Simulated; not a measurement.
## hypothetical GdRu2N2: which magnetic order is lowest: cost of one run

PBE with U = 3.6 eV on Gd f and U = 1.2 eV on Ru d; plane-wave spin-polarised DFT, collinear, default PAW files, self-consistent single point. The cell holds 10 atoms.

To compare like with like, the orbital state of the lowest run so far is carried over.

This order needs a doubled cell of 10 atoms.

input.yaml reads:

```yaml
crystal:
  lattice:
    - [-1.84960771, 1.84960771, 5.02634835]
    - [3.69921542, -3.69921542, 10.0526967]
    - [1.84960771, 1.84960771, -5.02634835]
  atoms:
    - { symbol: Gd, position: [0.0, 0.0, 0.0], spin: 7.0 }
    - { symbol: Gd, position: [0.0, 0.5, 0.0], spin: -7.0 }
    - { symbol: "N", position: [0.64835567, 0.324177835, 0.0] }
    - { symbol: "N", position: [0.64835567, 0.824177835, 0.0] }
    - { symbol: "N", position: [0.35164433, 0.175822165, 0.0] }
    - { symbol: "N", position: [0.35164433, 0.675822165, 0.0] }
    - { symbol: Ru, position: [0.25, 0.375, 0.5], spin: 2.0 }
    - { symbol: Ru, position: [0.25, 0.875, 0.5], spin: -2.0 }
    - { symbol: Ru, position: [0.75, 0.125, 0.5], spin: 2.0 }
    - { symbol: Ru, position: [0.75, 0.625, 0.5], spin: -2.0 }
magnetization:
  spin_polarized: true
kpoints:
  mp_grid: { grid: [10, 5, 10] }
hamiltonian:
  xc: pbe
  hubbard:
    occupation_matrices:
      a0_more:
        matrix:
          - [0.998, 0.0, 0.0, 0.0, 0.0, 0.0, 0.0]
          - [0.0, 0.998, 0.0, 0.0, 0.0, 0.0, 0.0]
          - [0.0, 0.0, 0.998, 0.0, 0.0, 0.0, 0.0]
          - [0.0, 0.0, 0.0, 0.998, 0.0, 0.0, 0.0]
          - [0.0, 0.0, 0.0, 0.0, 0.998, 0.0, 0.0]
          - [0.0, 0.0, 0.0, 0.0, 0.0, 0.998, 0.0]
          - [0.0, 0.0, 0.0, 0.0, 0.0, 0.0, 0.998]
      a0_less:
        matrix:
          - [0.0053, 0.0, 0.0, 0.0, 0.0, 0.0, 0.0]
          - [0.0, 0.0156, 0.0, 0.0, 0.0, 0.0034, 0.0]
          - [0.0, 0.0, 0.0156, 0.0, 0.0, 0.0, -0.0034]
          - [0.0, 0.0, 0.0, 0.0118, 0.0, 0.0, 0.0]
          - [0.0, 0.0, 0.0, 0.0, 0.0051, 0.0, 0.0]
          - [0.0, 0.0034, 0.0, 0.0, 0.0, 0.0041, 0.0]
          - [0.0, 0.0, -0.0034, 0.0, 0.0, 0.0, 0.0041]
      a3_more:
        matrix:
          - [0.7744, 0.0, 0.0, 0.0, 0.0]
          - [0.0, 0.7225, 0.0, 0.0, 0.0]
          - [0.0, 0.0, 0.7225, 0.0, 0.0]
          - [0.0, 0.0, 0.0, 0.6889, 0.0]
          - [0.0, 0.0, 0.0, 0.0, 0.6703]
      a3_less:
        matrix:
          - [0.7924, 0.0, 0.0, 0.0, 0.0]
          - [0.0, 0.7216, 0.0, 0.0, 0.0]
          - [0.0, 0.0, 0.7216, 0.0, 0.0]
          - [0.0, 0.0, 0.0, 0.6611, 0.0]
          - [0.0, 0.0, 0.0, 0.0, 0.6713]
      a4_more:
        matrix:
          - [0.7744, 0.0, 0.0, 0.0, 0.0]
          - [0.0, 0.7225, 0.0, 0.0, 0.0]
          - [0.0, 0.0, 0.7225, 0.0, 0.0]
          - [0.0, 0.0, 0.0, 0.6889, 0.0]
          - [0.0, 0.0, 0.0, 0.0, 0.6703]
      a4_less:
        matrix:
          - [0.7924, 0.0, 0.0, 0.0, 0.0]
          - [0.0, 0.7216, 0.0, 0.0, 0.0]
          - [0.0, 0.0, 0.7216, 0.0, 0.0]
          - [0.0, 0.0, 0.0, 0.6611, 0.0]
          - [0.0, 0.0, 0.0, 0.0, 0.6713]
    sites:
      - { site: 0, l: f, u_eff: 3.6, starting_ns: [{ spin: up, occupation_matrix: a0_more }, { spin: down, occupation_matrix: a0_less }] }
      - { site: 1, l: f, u_eff: 3.6, starting_ns: [{ spin: up, occupation_matrix: a0_less }, { spin: down, occupation_matrix: a0_more }] }
      - { site: 6, l: d, u_eff: 1.2, starting_ns: [{ spin: up, occupation_matrix: a3_more }, { spin: down, occupation_matrix: a3_less }] }
      - { site: 7, l: d, u_eff: 1.2, starting_ns: [{ spin: up, occupation_matrix: a3_less }, { spin: down, occupation_matrix: a3_more }] }
      - { site: 8, l: d, u_eff: 1.2, starting_ns: [{ spin: up, occupation_matrix: a4_more }, { spin: down, occupation_matrix: a4_less }] }
      - { site: 9, l: d, u_eff: 1.2, starting_ns: [{ spin: up, occupation_matrix: a4_less }, { spin: down, occupation_matrix: a4_more }] }
scf:
  occupations: { method: fermi_dirac, width: 0.1 }
  lower_state_search: "off"
checkpoint:
  write: ground.run
  compress: false
  write_wavefunctions: false
  write_every: 100000
```

The run is started by

```
$ dft run input.yaml --threads 2 --pin off --max-ram 5120MiB --backend cpu --events-out ev --progress --plain --runs-dir out
```

The cutoff in use is 420 eV. For reference, a run of the same kind (10 atoms, 93 k-points, 86 bands, 2,689 plane waves and two spins; 19 SCF cycles) took 2.6 min and 1.7 GiB on the same hardware.

Q: Estimate wall time and peak memory on 2 threads of Arm Neoverse V2, shared host.

A cutoff of 420 eV is a sphere of radius 10.5 Å⁻¹, so a cell of 138 Å³ holds about V·G³/6π² = 2,688 plane waves. Symmetry cuts the 10×5×10 mesh from 500 to 141 points. The run has 141 k-points, 86 bands, 2,681 plane waves and two spins. Taking the work of a cycle as k-points × spins × bands × plane waves, that is 1.5 times the reference, or 3.9 min at the reference's 19 cycles. The run needed 20 SCF cycles, which makes it about 4.1 min. One copy of the wavefunctions takes 0.97 GiB at 16 bytes a coefficient, against 0.64 GiB in the reference; grids, projectors and work arrays come on top. Measured: about 3.5 min, with a peak of 2.3 GiB. The estimate holds within 25 %.

[Logs and program files are shortened in this print: banners, set-up blocks, solver, clock and traceback lines can be left out without a mark of their own.]

[Logs are printed without paths, hosts, clocks, repeated set-up lines and the standing remarks that a program may print on its own settings, such as how far it seeks lower states.]

[Hosts, paths, dates, database ids (printed as entryN), source tags and the programs' standing remarks are cut or masked in the printed files.]

[Where a cell is said to come from a database of computed structures, the database is the Materials Project.]
